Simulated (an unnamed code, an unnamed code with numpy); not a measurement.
# LiF (Griceite): the band gap under zero-point and thermal motion, part 2 of 5

Aim: by how much do lattice vibrations shift the gap of LiF (Griceite) at 0 K and on heating?

unnamed code; DFT LDA, scalar-relativistic, plane waves, PAW.

So far, gap on the ground-state mesh (eV): step 2 (run at the given cell) 8.84; step 3 (smearing width 0.01 eV, other band count) 8.84.

## 6. Frozen phonon, amplitude 0.25495 amu½ Å

The atoms are displaced along one zone-centre mode by its zero-point amplitude, in both senses: the odd part gives the linear coupling, the even part the shift of the gap.

input.yaml

```yaml
crystal:
  lattice:
    - [0.0, 2.014, 2.014]
    - [2.014, 0.0, 2.014]
    - [2.014, 2.014, 0.0]
  atoms:
    - { symbol: Li, position: [0.0205621312, 0.0205621312, -0.0205621312] }
    - { symbol: F, position: [0.4924879321, 0.4924879321, 0.5075120679] }
kpoints:
  mp_grid: { grid: [10, 10, 10] }
hamiltonian:
  xc: lda
scf:
  occupations: { method: gaussian, width: 0.01 }
  n_extra_bands: 8
  convergence: { dr2_threshold: 1.0e-10 }
output:
  eigenvalues: true
  eigenstates:
    kpoints:
      - [0.0, -0.056163291, 0.056163291]
      - [-0.056163291, 0.0, 0.056163291]
      - [-0.056163291, 0.056163291, 0.0]
      - [-0.056163291, -0.112326582, -0.056163291]
      - [-0.056163291, -0.056163291, -0.112326582]
      - [-0.112326582, -0.056163291, -0.056163291]
      - [0.0, 0.0, 0.0]
```

The run is started by

```bash
$ dft run input.yaml --threads 4 --pin off --max-ram 16384MiB --backend cpu --events-out ev --progress --plain --runs-dir out
```

Numbers of over 12 decimals in the logs are rounded to 6 here.

The log of the run:

```text
[...]
Crystal: 2 atoms, lattice volume = 16.338 Å³
Basis set: ecut = 420 eV, 331 PW (Γ)
Bands: 13, of which v1, the nominal top of the filled ones, is band 5 counted from 1 (4 counted from 0)
Symmetry: 8 space group operations
[...]
k-points: 102 of 1000 (time reversal used)
[...]
SCF iter   1: F=—  HF=-998.678659 eV  |F-HF|=—  |Δ(HF+E_count)|=         —  Δρ=2.11e-2  dr2=5.00e-2  ethr=1.77e-3  ⟨swp⟩=5.2  Hψ=7050  notcnv=0
[...]
SCF iter   7: F=-998.657611 eV  HF=-998.657611 eV  |F-HF|=3.41e-13  |Δ(HF+E_count)|=  1.06e-10  Δρ=2.50e-7  dr2=3.01e-12  ethr=1.00e-12  ⟨swp⟩=5.0  Hψ=4418  notcnv=0
SCF 1 converged in 7 iterations: F = -998.657611 eV  dr2 = 3.01e-12
[...]
SCF converged after 7 iterations
Free energy (F): -998.657611 eV
[...]
Internal energy: -998.657611 eV  (E = F + TS)
E sigma→0 (E₀):  -998.657611 eV
Fermi energy:    4.990430 eV
[...]
--- Band table (eV; the first three rows and the last of 102) ---
  k-point 0: bands = [... 1 lower, -19.0029, 0.5566, 0.5792, 0.5792, 9.4016, 23.5143, 23.5143, 24.1440, ... 4 higher]
  k-point 1: bands = [... 1 lower, -18.9637, 0.2757, 0.5426, 0.5556, 9.6877, 21.3753, 22.6826, 22.9070, ... 4 higher]
  k-point 2: bands = [... 1 lower, -18.8586, -0.4268, 0.4806, 0.4953, 10.3184, 18.9694, 21.3020, 21.4196, ... 4 higher]
  k-point 101: bands = [... 1 lower, -18.2876, -2.5114, -0.4518, -0.4518, 14.8938, 16.6428, 17.8744, 20.3523, ... 4 higher]
```

Run time: 0.39 s. Hardware: 4 threads of Intel Xeon 6975P-C (Granite Rapids), shared host; peak memory 0.33 GiB; 1.2 s of CPU time.

This step gave:

```
free energy                         : -998.6576 eV
energy per atom                     : -499.3288 eV
gap on the ground-state mesh        : 8.822 eV
direct gap on the ground-state mesh : 8.822 eV
```

From the run's Fermi level; bands 1 to 5 are filled. Levels at the listed points:

```
     k1       k2       k3  band 3 (eV)  band 4 (eV)  band 5 (eV)  band 6 (eV)  band 7 (eV)  band 8 (eV)
      0  -0.0562   0.0562       -4.649       -4.478        -4.42        4.657        16.77        17.45
-0.0562        0   0.0562       -4.649       -4.478        -4.42        4.657        16.77        17.45
-0.0562   0.0562        0       -4.645       -4.495        -4.41        4.661        16.76         17.6
-0.0562  -0.1123  -0.0562       -4.649       -4.478        -4.42        4.657        16.77        17.45
-0.0562  -0.0562  -0.1123       -4.645       -4.495        -4.41        4.661        16.76         17.6
-0.1123  -0.0562  -0.0562       -4.649       -4.478        -4.42        4.657        16.77        17.45
      0        0        0       -4.434       -4.411       -4.411        4.411        18.52        18.52
```

## 7. Frozen phonon, amplitude -0.25495 amu½ Å

Changes to input.yaml since step 6:

```diff
@@ -6,4 +6,4 @@
   atoms:
-    - { symbol: Li, position: [0.0205621312, 0.0205621312, -0.0205621312] }
-    - { symbol: F, position: [0.4924879321, 0.4924879321, 0.5075120679] }
+    - { symbol: Li, position: [-0.0205621312, -0.0205621312, 0.0205621312] }
+    - { symbol: F, position: [0.5075120679, 0.5075120679, 0.4924879321] }
 kpoints:
```

The log of the run:

```text
[...]
Crystal: 2 atoms, lattice volume = 16.338 Å³
Basis set: ecut = 420 eV, 331 PW (Γ)
Bands: 13, of which v1, the nominal top of the filled ones, is band 5 counted from 1 (4 counted from 0)
Symmetry: 8 space group operations
[...]
k-points: 102 of 1000 (time reversal used)
[...]
--- Band table (eV; the first three rows and the last of 102) ---
  k-point 0: bands = [... 1 lower, -19.0029, 0.5566, 0.5792, 0.5792, 9.4016, 23.5143, 23.5143, 24.1440, ... 4 higher]
  k-point 1: bands = [... 1 lower, -18.9637, 0.2757, 0.5426, 0.5556, 9.6877, 21.3753, 22.6826, 22.9070, ... 4 higher]
  k-point 2: bands = [... 1 lower, -18.8586, -0.4268, 0.4806, 0.4953, 10.3184, 18.9694, 21.3020, 21.4196, ... 4 higher]
  k-point 101: bands = [... 1 lower, -18.2876, -2.5114, -0.4518, -0.4518, 14.8938, 16.6428, 17.8744, 20.3523, ... 4 higher]
[key lines of the parts left out:]
SCF converged after 7 iterations
Free energy (F): -998.657611 eV
Fermi energy:    4.990430 eV
```

The job ended after 0.39 s (4 threads; peak memory 0.33 GiB; 1.2 s of CPU time).

## 8. Shifts by mode

The pairs of runs are combined mode by mode.

This step: DFT LDA, scalar-relativistic, plane waves, PAW (unnamed code with numpy post-processing).

This step gave:

| Property | Result |
| --- | --- |
| zero-point shift from zone-centre modes | -41.3 meV |

D: r.m.s. linear shift or splitting per unit displacement, normalised to the mass of the cell; one member of each degenerate set; blank for odd modes whose small values are second-order splittings. Frozen modes, by row:

```
mode  symmetry  frequency (cm⁻¹)  degeneracy  |D| at the valence edge (eV/Å)  |D| at the conduction edge (eV/Å)  gap shift at the zero-point amplitude, one mode (meV)  frequency from the energy (cm⁻¹)
   4       T1u             259.3           3                               -                                  -                                                 -13.77                             269.7
```

Zone-centre optical modes alone, quadratic order. Table of gap shift by temperature:

```
temperature (K)  gap shift (meV)
              0            -41.3
            100            -43.3
            200            -56.5
            300            -74.8
            400            -94.9
            600             -137
            800             -180
```

## 9. Phonons, q mesh 3×3×3

This step: DFT LDA, scalar-relativistic, plane waves, PAW (unnamed code).

input.yaml

```yaml
crystal:
  lattice:
    - [0.0, 2.014, 2.014]
    - [2.014, 0.0, 2.014]
    - [2.014, 2.014, 0.0]
  atoms:
    - { symbol: Li, position: [0.0, 0.0, 0.0] }
    - { symbol: F, position: [0.5, 0.5, 0.5] }
kpoints:
  mp_grid: { grid: [12, 12, 12] }
hamiltonian:
  xc: lda
scf:
  occupations: { method: fixed }
output:
  eigenvalues: true
phonons:
  method: dfpt
  qmesh: [3, 3, 3]
  temperatures: { t_max: 1000, t_step: 50 }
  qpath:
    path:
      - [[0.0, 0.0, 0.0], [0.5, 0.0, 0.5], [0.625, 0.25, 0.625]]
      - [[0.375, 0.375, 0.75], [0.0, 0.0, 0.0], [0.5, 0.5, 0.5], [0.5, 0.25, 0.75], [0.5, 0.0, 0.5]]
    npoints: 10
```

The log of the run:

```text
[...]
Crystal: 2 atoms, lattice volume = 16.338 Å³
Basis set: ecut = 420 eV, 331 PW (Γ), exchange–correlation on 40×40×40 points (8 copies of the dense FFT grid, shifted against one another)
Bands: 9, of which v1, the nominal top of the filled ones, is band 5 counted from 1 (4 counted from 0)
Symmetry: 48 space group operations
k-points: 72 of 1728
[...]
SCF iter   1: F=—  HF=-998.687120 eV  |F-HF|=—  |Δ(HF+E_count)|=         —  Δρ=2.15e-2  dr2=5.15e-2  ethr=1.77e-3  ⟨swp⟩=3.9  Hψ=3501  notcnv=0  defer=128
[...]
SCF iter   7: F=-998.666301 eV  HF=-998.666301 eV  |F-HF|=6.82e-13  |Δ(HF+E_count)|=  2.96e-11  Δρ=1.10e-7  dr2=7.60e-13  ethr=1.00e-12  ⟨swp⟩=4.8  Hψ=2415  notcnv=0
SCF 1 converged in 7 iterations: F = -998.666301 eV  dr2 = 7.60e-13
[...]
k-points: 163 of 1728 (irreducible under 8 space group operations, time reversal used)
[...]
SCF iter   3: F=-998.666301 eV  HF=-998.666301 eV  |F-HF|=1.71e-12  |Δ(HF+E_count)|=  2.50e-12  Δρ=1.23e-7  dr2=2.13e-12  ethr=1.00e-12  ⟨swp⟩=1.0  Hψ=3586  notcnv=0
SCF 2 converged in 3 iterations: F = -998.666301 eV  dr2 = 2.13e-12
[...]
SCF converged after 7 iterations
Free energy (F): -998.666301 eV
[...]
Internal energy: -998.666301 eV  (E = F + TS)
E sigma→0 (E₀):  -998.666301 eV
Fermi energy:    0.582243 eV
[...]
--- Band table (eV; the first three rows and the last of 72) ---
[...]
--- Phonons (Γ-DFPT): 2 representative perturbations + reference (Σ response iterations 7) ---
  ASR residual: 3.752e-5 → 0.000e0 eV/Å²; symmetrization residual: 3.417e-7 eV/Å²
  ASR residual per site (eV/Å²): 3.81e-6 3.75e-5
  Γ frequencies (cm⁻¹): 0.00 0.00 0.00 259.34 259.34 259.34
  Unit cell's response to a homogeneous field, on a k mesh of 12×12×12: 1 representative field direction (Σ response iterations 6)
  ε∞ (high-frequency dielectric tensor):
        2.091456    -0.000000    -0.000000
       -0.000000     2.091456    -0.000000
        0.000000     0.000000     2.091456
  ε⁰ (static dielectric tensor): not given — the deck does not say what the cell's rigid motions are, and on a molecule in a box or a wire the rigid rotations would enter the sum over the modes at Γ. For a crystal or a slab, whose only rigid motions are the translations, set phonons.rigid_motions: translations.
  Born effective charges Z* (e; rows j = field, columns β = displacement):
    site 0:
         1.05035    0.00000    0.00000
        -0.00000    1.05035    0.00000
         0.00000    0.00000    1.05035
    site 1:
        -1.05035   -0.00000    0.00000
         0.00000   -1.05035   -0.00000
         0.00000   -0.00000   -1.05035
  Z* charge neutrality: 2.395e-7 e pre-enforcement
[...]
optical modes at Γ without the LO–TO term, one row a degenerate level:
      ω (cm⁻¹)  modes    IR ((D/Å)²/amu)
        259.34      3            15.0216
  optical modes at Γ + LO–TO along q̂ = [1.0000, 0.0000, 0.0000]:
      ω (cm⁻¹)  modes    IR ((D/Å)²/amu)
        259.34      2            10.0144
        616.27      1             5.0072
  optical modes at Γ + LO–TO along q̂ = [0.0000, 1.0000, 0.0000]:
      ω (cm⁻¹)  modes    IR ((D/Å)²/amu)
        259.34      2            10.0144
        616.27      1             5.0072
  optical modes at Γ + LO–TO along q̂ = [0.0000, 0.0000, 1.0000]:
      ω (cm⁻¹)  modes    IR ((D/Å)²/amu)
        259.34      2            10.0144
        616.27      1             5.0072
--- Phonons (arbitrary-q DFPT): 4 irreducible q on the 3×3×3 mesh ---
  q = [0.0000, 0.0000, 0.0000] (star 1, of the zone-centre solve; hermiticity 5.44e-7, symmetrization 2.37e-13): -0.00 -0.00 0.00 259.34 259.34 259.34
  q = [0.0000, 0.0000, 0.3333] (star 8, 2 solved perturbations on 936 of 1728 k-point pairs; hermiticity 6.33e-8, symmetrization 2.55e-10): 159.41 159.41 258.06 258.06 301.79 590.69
  q = [0.0000, 0.3333, 0.3333] (star 6, 4 solved perturbations in 1608 linear systems a pass and spin channel, the states on 510 of 1728 k-point pairs; hermiticity 1.43e-7, symmetrization 1.31e-9): 208.17 208.17 269.05 288.32 288.32 493.66
[...]
sum rule: each row above includes the acoustic sum rule's correction from the zone centre's row sums; it moved no ω² by more than (0.73 cm⁻¹)²
  mesh force constants: q→R imaginary residual 1.67e-16; ASR residual 3.752e-5 → 0.000e0 eV/Å²; symmetrization residual 3.553e-15 eV/Å²
  interpolated dispersion: 63 rows × 6 modes
  density of states and harmonic sums: on the 27×27×27 q-mesh, interpolated from the force constants of a 3×3×3 supercell (with the dipole–dipole term)
  largest difference from the sums on the solved wave vectors: F 1.74e-2 eV, S 2.71e-5 and C_V 9.40e-6 eV/K
  zero-point energy: 0.111107 eV/cell   skipped modes (ω ≤ 0): 3   left out of the sums: 2.54e-5 of the cell's modes: C_V's classical limit lies that fraction below 3 k_B per atom; for a crystal, a wire or a layer, F and S can be off by more, and a phonons.interpolated_qmesh denser along its periods is the remedy for the sampling
```

Run time: 11 s. Hardware: 4 threads; peak memory 0.66 GiB.

This step gave:

| Item | Value |
| --- | --- |
| free energy | -998.6663 eV |
| energy per atom | -499.3332 eV |
| VBM k | 0, 0.08333, -0.08333 |
| ε static absent | rigid_motions_undeclared |
| lowest on path | 0 cm⁻¹ |
| zero point energy | 0.1111 eV/cell |
| unstable on mesh | no |
| share imaginary | 0 |
| highest frequency | 615.7 cm⁻¹ |
| mean frequency | 298.7 cm⁻¹ |
| Debye temperature moment2 | 592 K, from the second moment of the spectrum |
| log mean frequency | 279.4 cm⁻¹ |
| gap on the ground-state mesh | 8.842 eV |
| direct gap on the ground-state mesh | 8.843 eV |

LO-TO term included. The phonon branches at the labelled points (cm⁻¹):

```
    point  branch 1  branch 2  branch 3  branch 4  branch 5  branch 6
        Γ         0         0         0       259       259       616
  halfway       169       169       224       285       285       543
        X       240       240       287       287       304       433
  halfway       236       254       286       301       317       425
        U       224       282       283       293       387       403
jump to K       224       282       283       293       387       403
  halfway       139       195       244       255       305       569
        Γ         0         0         0       259       259       616
  halfway       126       126       240       257       257       601
        L       191       191       260       260       360       576
  halfway       209       244       278       293       357       497
        W       247       281       281       340       373       373
  halfway       244       256       298       315       315       417
        X       240       240       287       287       304       433
```

The phonon branches as a text plot (rows in cm⁻¹):

```
    603 |***                      ************
    578 |   ***                 **            *****
    552 |      *               *                   **
    526 |       *                                    *
    501 |                    **                       *
    475 |        *          *                          *
    449 |         ***                                   *
    424 |            ****  *                                  ***
    398 |                **                              *  **
    372 |                * **                    **    *****
    347 |               *    **                **  ****   ***
    321 |              *       *              *          *  **
    295 |      **************** **                   ***** ******
    270 |******  *      *****  *  ********************* ******
    244 |       *   *****    ********       *         ** ********
    218 |      * ***     ***   * *                  *****
    193 |    ** *           *** *          *    ******
    167 |      *               * ***          **
    141 |   ***                 *         *  *
    116 |   *                    ****       *
     90 |  *                      ***    ***
     64 |  *                        **   *
     39 | *                          *  *
     13 |*                            **
         Γ           X  U|K            Γ         L        W     X
```

The phonon density of states has structure finer than the step of the table below, so its rows give means over 20 cm⁻¹, whole bins alone (the curve runs from 2.5 to 618 cm⁻¹). Peaks (cm⁻¹: height): 287.5: 0.0564, 357.5: 0.0194.

Tetrahedra on 27 27 27, mean over bins of 5 cm⁻¹. Table of phonon density of states by wavenumber; means over each step:

```
wavenumber (cm⁻¹)  phonon density of states (1/cm⁻¹/cell)
               20                                  8.1e-5
               40                                  3.5e-4
               60                                  7.8e-4
               80                                 0.00141
              100                                 0.00225
              120                                 0.00338
              140                                 0.00495
              160                                 0.00735
              180                                  0.0122
              200                                  0.0196
              220                                  0.0209
              240                                  0.0222
              260                                  0.0380
              280                                  0.0457
              300                                  0.0345
              320                                  0.0111
              340                                  0.0107
              360                                  0.0121
              380                                 0.00263
              400                                 0.00163
              420                                 0.00418
              440                                 0.00478
              460                                 0.00443
              480                                 0.00458
              500                                 0.00482
              520                                 0.00512
              540                                 0.00548
              560                                 0.00591
              580                                 0.00527
              600                                 0.00320
```

(Continued in part 3 of 5.)

[Launcher and loader lines and one remark on files are left out of these logs.]

[Logs are printed without paths, hosts, clocks, repeated set-up lines and the standing remarks that a program may print on its own settings, such as how far it seeks lower states.]

[Hosts, paths, dates, database ids (printed as entryN), source tags and the programs' standing remarks are cut or masked in the printed files.]
